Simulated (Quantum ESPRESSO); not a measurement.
# O K ELNES/XANES of K4Br2O (I4/mmm) from DFT, part 3 of 4

What does one-electron theory with a core hole give for the O K edge of K4Br2O (I4/mmm)?

Quantum ESPRESSO 7.5; X-ray absorption near-edge structure, plane-wave PAW LDA, one-electron final states by a Lanczos continued fraction.

So far. Step 2 (Ground state of the crystal): The mesh shows a gap of 0.82 eV, so the hole is first treated in a charged cell, without the excited electron. Step 3 (Spectrum without a core hole, ): The time allowed ran out, so this step gives no result.

## Step 7: Spectrum with FCH, O atom 7

The Lanczos recursion gives the spectrum without computing empty bands; each polarisation needs a run of its own on the full k mesh. xe0 is set between filled and empty states, and states below it are cut. The file of filecore holds the core orbital, taken from the hole-free data set.

xspectra.in reads:

```
&input_xspectra
   calculation='xanes_dipole', edge='K'
   prefix='x', outdir='tmp', xiabs=3, xe0=4.2094
   xonly_plot=.false., x_save_file='xanes.sav'
   xniter=3000, xcheck_conv=20, xerror=0.005
   xcoordcrys=.false., xepsilon(1)=1, xepsilon(2)=0, xepsilon(3)=0
/
&plot
   xnepoint=413, xemin=-10, xemax=45, terminator=.true., cut_occ_states=.true.
   xgamma=0.4
/
&pseudos
   filecore='../O.wfc'
/
&cut_occ
   cut_desmooth=0.1, cut_stepl=0.05, cut_stepu=0.05, cut_ierror=1e-5
/
4 3 4 0 0 0
```

xspectra_1.in, as its differences from xspectra.in of step 7:

```diff
@@ -5,3 +5,3 @@
    xniter=3000, xcheck_conv=20, xerror=0.005
-   xcoordcrys=.false., xepsilon(1)=1, xepsilon(2)=0, xepsilon(3)=0
+   xcoordcrys=.false., xepsilon(1)=0, xepsilon(2)=0, xepsilon(3)=1
 /
```

The run is started by

```console
$ OMP_NUM_THREADS=1 mpirun --oversubscribe --bind-to none -np 4 xspectra.x -nk 4 -in xspectra.in > xspectra.out
```

Log:

```text
     [... banner and references ...]
Reading input_file

     calculation: xanes_dipole

     xepsilon  [cartesian coordinates]:   1.000000   0.000000   0.000000

     xonly_plot: FALSE
        => complete calculation: Lanczos + spectrum plot

     filecore (core-wavefunction file): ../O.wfc

     main plot parameters:
        cut_occ_states: TRUE
        gamma_mode:  constant
        -> using xgamma [eV]:  0.40
        xemin [eV]: -10.00
        xemax [eV]:  45.00
        xnepoint:  413
        xe0 [eV]:   4.209400 (energy zero read in input file)

     WARNING: variable ef_r is obsolete

                      Reading SCF save directory: x.save

     tmp/x.save/

     Exchange-correlation= PZ
                           (   1   1   0   0   0   0   0)

     G-vector sticks info

                           Getting the Fermi energy

     From SCF save directory:
        ehomo [eV]:    3.5499 (highest occupied level)
        elumo [eV]:    4.8689 (lowest occupied level)
        ef    [eV]:    3.5499

     -> ef (in eV) will be written in x_save_file

                           Energy zero of the spectrum

     -> ef will NOT be used as energy zero of the spectrum
       (because xe0 read in input file)

     G-vector sticks info

     bravais-lattice index     =            0
     lattice parameter (alat)  =      13.7499  a.u.
     unit-cell volume          =    2952.3061 (a.u.)^3
     number of atoms/cell      =           14
     number of atomic types    =            4
     number of electrons       =       112.00
     number of Kohn-Sham states=           60
     kinetic-energy cutoff     =      50.0000  Ry
     charge density cutoff     =     360.0000  Ry
     Exchange-correlation= PZ
                           (   1   1   0   0   0   0   0)

     celldm(1)=  13.749891  celldm(2)=   0.000000  celldm(3)=   0.000000
     celldm(4)=   0.000000  celldm(5)=   0.000000  celldm(6)=   0.000000

     crystal axes: (cart. coord. in units of alat)
               a(1) = (   0.707107  -0.707107   0.000000 )
               a(2) = (   0.707107   0.707107   0.000000 )
               a(3) = (  -0.353553   0.353553   1.135700 )

     reciprocal axes: (cart. coord. in units 2 pi/alat)
               b(1) = (  0.707107 -0.707107  0.440257 )
               b(2) = (  0.707107  0.707107  0.000000 )
               b(3) = ( -0.000000  0.000000  0.880514 )

     PseudoPot. #1 for Br:     Pseudo is Projector augmented-wave + core cor, Zval =  7.0

     ../pp/K.lda-spn-kjpaw.UPF
     Pseudo is Projector augmented-wave + core cor, Zval =  9.0
     Shape of augmentation charge: PSQ
     Using radial grid of 1165 points,  6 beta functions with:
                l(1) =   0
                l(2) =   0
                l(3) =   1
                l(4) =   1
                l(5) =   2
[...]
Q(r) pseudized with 0 coefficients

     ../pp/O.lda-n-kjpaw-1sch.UPF
     Pseudo is Projector augmented-wave + core cor, Zval =  7.0
     Shape of augmentation charge: PSQ
     Using radial grid of 1095 points,  4 beta functions with:
[...]
Q(r) pseudized with 0 coefficients

     ../pp/O.lda-n-kjpaw.UPF
     Pseudo is Projector augmented-wave + core cor, Zval =  6.0
     Shape of augmentation charge: PSQ
     Using radial grid of 1095 points,  4 beta functions with:
[...]
l(2) =   0
                l(3) =   1
                l(4) =   1
     Q(r) pseudized with 0 coefficients

     atomic species   valence    mass     pseudopotential
     Br                7.00     1.00000     Br( 1.00)
     K                 9.00     1.00000     K ( 1.00)
     O0                7.00     1.00000     O ( 1.00)
     O                 6.00     1.00000     O ( 1.00)

      8 Sym. Ops., with inversion, found

   Cartesian axes

     site n.     atom                  positions (alat units)
         1        Br     tau(   1) = (   0.3535534  -0.3535534   0.3318516  )
         2        Br     tau(   2) = (   0.3535534   0.3535534   0.3318516  )
[...]
k(    3) = (   0.0000000   0.0000000   0.4402571), wk =   0.0416667
        k(    4) = (   0.0000000   0.0000000   0.6603856), wk =   0.0416667
        k(    5) = (   0.2357023   0.2357023   0.0000000), wk =   0.0416667
[...]
k(   46) = (   1.0017346  -0.0589256   0.5503214), wk =   0.0416667
        k(   47) = (   1.0017346  -0.0589256   0.7704499), wk =   0.0416667
        k(   48) = (   1.0017346  -0.0589256   0.9905784), wk =   0.0416667

     Dense  grid:   340565 G-vectors     FFT dimensions: (  90,  90, 108)

     Smooth grid:   141029 G-vectors     FFT dimensions: (  64,  64,  80)

     The potential is recalculated from file :
     tmp/x.save/charge-density

     Starting wfcs are   88 atomic wfcs
     Checking if some PAW data can be deallocated...

               Reading core wavefunction file for the absorbing atom

     ../O.wfc successfully read

                              Attributing the PAW radii
                     for the absorbing atom [units: Bohr radius]

        PAW proj 1: r_paw(l= 0)= 1.95  (1.5*r_cut)
        PAW proj 2: r_paw(l= 0)= 1.95  (1.5*r_cut)
        PAW proj 3: r_paw(l= 1)= 2.03  (1.5*r_cut)
        PAW proj 4: r_paw(l= 1)= 2.03  (1.5*r_cut)

        NB: The calculation will not necessary use all these r_paw values.
            - For a edge in the electric-dipole approximation,
              only the r_paw(l=1) values are used.
            - For a K edge in the electric-quadrupole approximation,
              only the r_paw(l=2) values are used.

            - For a L2 or L3 edge in the electric-quadrupole approximation,

              all projectors (s, p and d) are used.

                          Starting XANES calculation
                     in the electric dipole approximation

     Method of calculation based on the Lanczos recursion algorithm
        - STEP 1: Construction of a kpoint-dependent Lanczos basis,
          in which the Hamiltonian is tridiagonal (each 'iter'
          corresponds to the calculation of one more Lanczos vector)
        - STEP 2: Calculation of the cross-section as a continued fraction
          averaged over the k-points.

     ... Begin STEP 1 ...

        Radial transition matrix element(s) used in the calculation of the
        initial vector of the Lanczos basis (|tilde{phi}_abs> normalized)
        | For PAW proj. (l=1) #1: radial matrix element =   0.161351071
        | For PAW proj. (l=1) #2: radial matrix element =   0.207521030

NB: the    12 k-point are not all listed below because npool=  4
        |-------------------------------------------------------------
        ! k-point #     1:  ( 0.0000,  0.0000,  0.0000),  0.0417,   1
        |-------------------------------------------------------------
 okvan= T
        |   Norm of the initial Lanczos vector: 0.11107143E+00
        |   Estimated error at iter     20:   1.00513014
        |   Estimated error at iter     40:   0.36497936
        |   Estimated error at iter     60:   0.12421458
        |   Estimated error at iter     80:   0.07131531
        |   Estimated error at iter    100:   0.10337668
[...]
!   => CONVERGED at iter    340 with error=  0.00430777
        |-------------------------------------------------------------
        ! k-point #     2:  ( 0.0000,  0.0000,  0.2201),  0.0417,   1
        |-------------------------------------------------------------
 okvan= T
        |   Norm of the initial Lanczos vector: 0.11107289E+00
[...]
!   => CONVERGED at iter    460 with error=  0.00279280
        |-------------------------------------------------------------
     [... 9 further k-points ...]
        ! k-point #    12:  ( 0.4714,  0.4714,  0.6604),  0.0417,   1
        |-------------------------------------------------------------
 okvan= T
        |   Norm of the initial Lanczos vector: 0.11107022E+00
[...]
|   Estimated error at iter    400:   0.00890537
        |   Estimated error at iter    420:   0.00759519
        |   Estimated error at iter    440:   0.00513508
        !   => CONVERGED at iter    460 with error=  0.00398479

     Results of STEP 1 successfully written in x_save_file
     x_save_file name:
     ->  xanes.sav
     x_save_file version:  2

     ... End STEP 1 ...

     ... Begin STEP 2 ...

     The spectrum is calculated using the following parameters:
        xe0 [eV]:    4.2094
        the occupied states are elimintate from the spectrum
        xemin [eV]: -10.00
        xemax [eV]:  45.00
        xnepoint:  413
        constant broadening parameter [eV]:    0.400
        Core level energy [eV]:  -543.1
         (from electron binding energy of neutral atoms in X-ray data booklet)

     Cross-section successfully written in xanes.dat

     ... End STEP 2 ...

                                END JOB XSpectra
```

The job ended after 5.2 min (4 MPI ranks of Intel Xeon Platinum 8488C (Sapphire Rapids), shared host; peak memory 0.41 GiB).

The O K spectrum, O atom 7, full core hole (charged cell) (energy from the lowest empty level; intensity scaled to a mean of 1 over the first 20 eV; the points at xe0, where the cut of filled states can leave a spike, are interpolated; polarised curves are means over the symmetry-equivalent atoms):

| E (eV) | isotropic | ε ⊥ c | ε ∥ c |
| --- | --- | --- | --- |
| -2.00 | 0.04 | 0.04 | 0.04 |
| -1.25 | 0.05 | 0.05 | 0.05 |
| -0.50 | 0.07 | 0.06 | 0.08 |
| 0.25 | 0.11 | 0.10 | 0.13 |
| 1.00 | 0.22 | 0.19 | 0.28 |
| 1.75 | 0.43 | 0.38 | 0.52 |
| 2.50 | 0.91 | 0.95 | 0.84 |
| 3.25 | 1.39 | 1.35 | 1.47 |
| 4.00 | 1.31 | 1.28 | 1.38 |
| 4.75 | 1.18 | 1.30 | 0.93 |
| 5.50 | 1.30 | 1.16 | 1.59 |
| 6.25 | 1.81 | 1.22 | 3.00 |
| 7.00 | 1.71 | 1.37 | 2.38 |
| 7.75 | 1.85 | 2.36 | 0.84 |
| 8.50 | 1.07 | 1.37 | 0.48 |
| 9.25 | 0.78 | 0.98 | 0.40 |
| 10.00 | 1.12 | 1.39 | 0.58 |
| 10.75 | 1.05 | 0.99 | 1.15 |
| 11.50 | 0.92 | 0.90 | 0.95 |
| 12.25 | 0.93 | 0.82 | 1.14 |
| 13.00 | 0.96 | 0.76 | 1.37 |
| 13.75 | 1.14 | 1.06 | 1.31 |
| 14.50 | 1.07 | 1.07 | 1.07 |
| 15.25 | 0.79 | 0.75 | 0.85 |
| 16.00 | 0.79 | 0.85 | 0.66 |
| 16.75 | 0.80 | 0.85 | 0.68 |
| 17.50 | 0.70 | 0.70 | 0.69 |
| 18.25 | 0.73 | 0.72 | 0.74 |
| 19.00 | 0.88 | 0.89 | 0.86 |
| 19.75 | 0.84 | 0.73 | 1.06 |
| 20.50 | 1.03 | 1.00 | 1.09 |
| 21.25 | 1.23 | 1.35 | 0.98 |
| 22.00 | 1.21 | 1.29 | 1.04 |
| 22.75 | 1.08 | 1.12 | 0.99 |
| 23.50 | 1.03 | 0.94 | 1.20 |
| 24.25 | 0.85 | 0.80 | 0.95 |
| 25.00 | 0.94 | 0.99 | 0.83 |
| 25.75 | 0.98 | 1.00 | 0.94 |
| 26.50 | 0.94 | 0.88 | 1.07 |
| 27.25 | 0.94 | 0.88 | 1.08 |
| 28.00 | 0.96 | 0.97 | 0.93 |
| 28.75 | 0.91 | 0.90 | 0.93 |
| 29.50 | 0.91 | 0.90 | 0.93 |
| 30.25 | 0.80 | 0.81 | 0.80 |
| 31.00 | 0.78 | 0.76 | 0.83 |
| 31.75 | 0.85 | 0.83 | 0.89 |

Main maxima below 24 eV (height): 3.5 eV (1.45), 6.6 eV (2.02), 7.8 eV (1.86), 10.3 eV (1.12), 14.0 eV (1.20) and 21.5 eV (1.29). A K edge sees empty p states on the absorber.

The hole costs E(hole) − E(ground) = 526.68 eV, and the lowest empty level of the hole cell lies at 4.87 eV, which puts the zero at 531.55 eV. One term is added: -8.83 eV, since the hole is spin-paired here and a spin-polarised one costs that much less in the free atom (computed apart). The photon energy is then 522.72 eV. The functional and the charged cell's background leave an error in such absolute values: in the free atom LDA prices this hole 4.1 eV below PBE (computed apart), and PBE is itself good to a few eV.

## Step 8: Another broadening

The final state's lifetime shortens with energy, so measured features broaden above the edge; the saved Lanczos coefficients are redrawn with a width that grows.

xspectra_plot.in reads:

```
&input_xspectra
   calculation='xanes_dipole', edge='K'
   prefix='x', outdir='tmp', xiabs=3, xe0=4.2094
   xonly_plot=.true., x_save_file='xanes.sav'
   xniter=3000, xcheck_conv=20, xerror=0.005
   xcoordcrys=.false., xepsilon(1)=1, xepsilon(2)=0, xepsilon(3)=0
/
&plot
   xnepoint=413, xemin=-10, xemax=45, terminator=.true., cut_occ_states=.true.
   gamma_mode='variable', gamma_energy(1)=4, gamma_energy(2)=25, gamma_value(1)=0.3, gamma_value(2)=2.5
/
&pseudos
   filecore='../O.wfc'
/
&cut_occ
   cut_desmooth=0.1, cut_stepl=0.05, cut_stepu=0.05, cut_ierror=1e-5
/
4 3 4 0 0 0
```

The run is started by

```console
$ OMP_NUM_THREADS=1 xspectra.x -in xspectra_plot.in > xspectra_plot.out
```

Log:

```text
     [... banner and references ...]
Reading input_file
     -------------------------------------------------------------------------

     calculation: xanes_dipole

     xonly_plot: TRUE
        => only the spectrum plot

     main plot parameters:
        cut_occ_states: TRUE
        gamma_mode:  variable
        -> first, constant up to point ( 4.00, 0.30) [eV]
        -> then, linear up to point (25.00, 2.50) [eV]
        -> finally, constant up to xemax
        xemin [eV]: -10.00
        xemax [eV]:  45.00
        xnepoint:  413
[...]
xemin [eV]: -10.00
        xemax [eV]:  45.00
        xnepoint:  413
        energy-dependent broadening parameter:
         -> first, constant up to point ( 4.00, 0.30) [eV]
         -> then, linear up to point (25.00, 2.50) [eV]
         -> finally, constant up to xemax
        Core level energy [eV]:  -543.1
         (from electron binding energy of neutral atoms in X-ray data booklet)

     Cross-section successfully written in xanes.dat

     -------------------------------------------------------------------------
                                END JOB XSpectra
     -------------------------------------------------------------------------
[key lines of the parts left out:]
Fermi level [eV]:   3.5499
```

Elapsed: 2.5 s, on 1 MPI rank; peak memory 0.05 GiB.

With a Lorentzian half width 0.3 eV up to 4 eV, rising linearly to 2.5 eV at 25 eV (counted from xe0, 0.7 eV below the zero used here), the maxima are 3.5 eV (1.55), 6.6 eV (1.77), 10.0 eV (1.04) and 21.8 eV (0.97).

## Step 9: Spectrum with FCH, other settings, O atom 7

This attempt departs from the first core-hole run: limit of Lanczos steps from 3000 to low.

Edit xspectra.in of step 7 so:

```diff
@@ -4,3 +4,3 @@
    xonly_plot=.false., x_save_file='xanes.sav'
-   xniter=3000, xcheck_conv=20, xerror=0.005
+   xniter=20, xcheck_conv=20, xerror=0.005
    xcoordcrys=.false., xepsilon(1)=1, xepsilon(2)=0, xepsilon(3)=0
@@ -17,2 +17,2 @@
 /
-4 3 4 0 0 0
+2 2 2 0 0 0
```

The run is started by

```console
$ OMP_NUM_THREADS=1 mpirun --oversubscribe --bind-to none -np 4 xspectra.x -nk 4 -in xspectra.in > xspectra.out
```

Log:

```text
     [... banner and references ...]
Reading input_file

     calculation: xanes_dipole

     xepsilon  [cartesian coordinates]:   1.000000   0.000000   0.000000

     xonly_plot: FALSE
        => complete calculation: Lanczos + spectrum plot

     filecore (core-wavefunction file): ../O.wfc

     main plot parameters:
        cut_occ_states: TRUE
        gamma_mode:  constant
        -> using xgamma [eV]:  0.40
        xemin [eV]: -10.00
        xemax [eV]:  45.00
        xnepoint:  413
        xe0 [eV]:   4.209400 (energy zero read in input file)

[...]
Results of STEP 1 successfully written in x_save_file
     x_save_file name:
     ->  xanes.sav
     x_save_file version:  2

     ... End STEP 1 ...

     ... Begin STEP 2 ...

     The spectrum is calculated using the following parameters:
        xe0 [eV]:    4.2094
        the occupied states are elimintate from the spectrum
        xemin [eV]: -10.00
        xemax [eV]:  45.00
        xnepoint:  413
        constant broadening parameter [eV]:    0.400
        Core level energy [eV]:  -543.1
         (from electron binding energy of neutral atoms in X-ray data booklet)

     Cross-section successfully written in xanes.dat

     ... End STEP 2 ...

                                END JOB XSpectra
```

The job ended after 16 s (4 MPI ranks; peak memory 0.41 GiB).

The run stopped without converging, so none of its numbers is a property of the system.

The fault put into the input: too few Lanczos steps.

The first core-hole run, which has the sound setting, is the one that is kept.

## Step 10: Reference energy of the cell

The cell and mesh change for the next run, so it gets a reference energy of its own.

scf.in reads:

```
&control
   calculation='scf', prefix='x', pseudo_dir='../pp', outdir='tmp', tprnfor=.true.
/
&system
   ibrav=0, nat=7, ntyp=3, nbnd=32
   ecutwfc=50, ecutrho=360
   occupations='fixed'
/
&electrons
   conv_thr=7.0e-08, electron_maxstep=120
   mixing_beta=0.5
/
ATOMIC_SPECIES
Br 1.0 Br.lda-n-kjpaw.UPF
K 1.0 K.lda-spn-kjpaw.UPF
O 1.0 O.lda-n-kjpaw.UPF
CELL_PARAMETERS angstrom
  0.00000000 -5.14500000 0.00000000
  -5.14500000 0.00000000 0.00000000
  2.57250000 -2.57250000 -8.26350000
ATOMIC_POSITIONS crystal
Br   0.64610000 0.35390000 0.70780000
Br   0.35390000 0.64610000 0.29220000
K    0.84470000 0.15530000 0.31060000
K    0.15530000 0.84470000 0.68940000
K    0.00000000 0.50000000 0.00000000
K    0.50000000 0.00000000 0.00000000
O    0.00000000 0.00000000 0.00000000
K_POINTS automatic
4 4 4 0 0 0
```

The run is started by

```console
$ OMP_NUM_THREADS=1 mpirun --oversubscribe --bind-to none -np 4 pw.x -nk 4 -in scf.in > scf.out
```

Log:

```text
     [... banner and references ...]
[banner, memory and clock lines left out]
using ibrav=0 with symmetry is DISCOURAGED, use correct ibrav instead

     G-vector sticks info

     bravais-lattice index     =            0
     lattice parameter (alat)  =       9.7226  a.u.
     unit-cell volume          =    1476.1531 (a.u.)^3
     number of atoms/cell      =            7
     number of atomic types    =            3
     number of electrons       =        56.00
[...]
atom    2 type  1   force =     0.00000000    0.00000000    0.00411431
     atom    3 type  2   force =     0.00000000    0.00000000    0.00579989
     atom    4 type  2   force =     0.00000000   -0.00000000   -0.00579989
     atom    5 type  2   force =     0.00000000   -0.00000000   -0.00000000
     atom    6 type  2   force =     0.00000000   -0.00000000    0.00000000
     atom    7 type  3   force =     0.00000000    0.00000000    0.00000000

     Total force =     0.010056     Total SCF correction =     0.000086

     XML data file, charge density, pseudopotentials, collected wavefunctions
[key lines of the parts left out:]
!    total energy              =    -876.20230618 Ry
convergence has been achieved in  14 iterations
```

Elapsed: 32 s, on 4 MPI ranks; peak memory 0.31 GiB.

Reference energy: -209089.461 eV with the cores included.

(Part 3 of 4 ends here.)

[Banner, clock and machine lines of the logs are left out without a mark of their own.]

[Logs are printed without paths, hosts, clocks, repeated set-up lines and the standing remarks that a program may print on its own settings, such as how far it seeks lower states.]

[Hosts, paths, dates, database ids (printed as entryN), source tags and the programs' standing remarks are cut or masked in the printed files.]

[Lists of maxima count a maximum above −3 eV only where it reaches 4 % of the highest in the window and stands out from its surroundings by 2 % of it (1.5 % where it reaches 55 %); shoulders and weaker maxima are passed over, and of the rest the first, up to two pre-edge ones and the few strongest are named.]
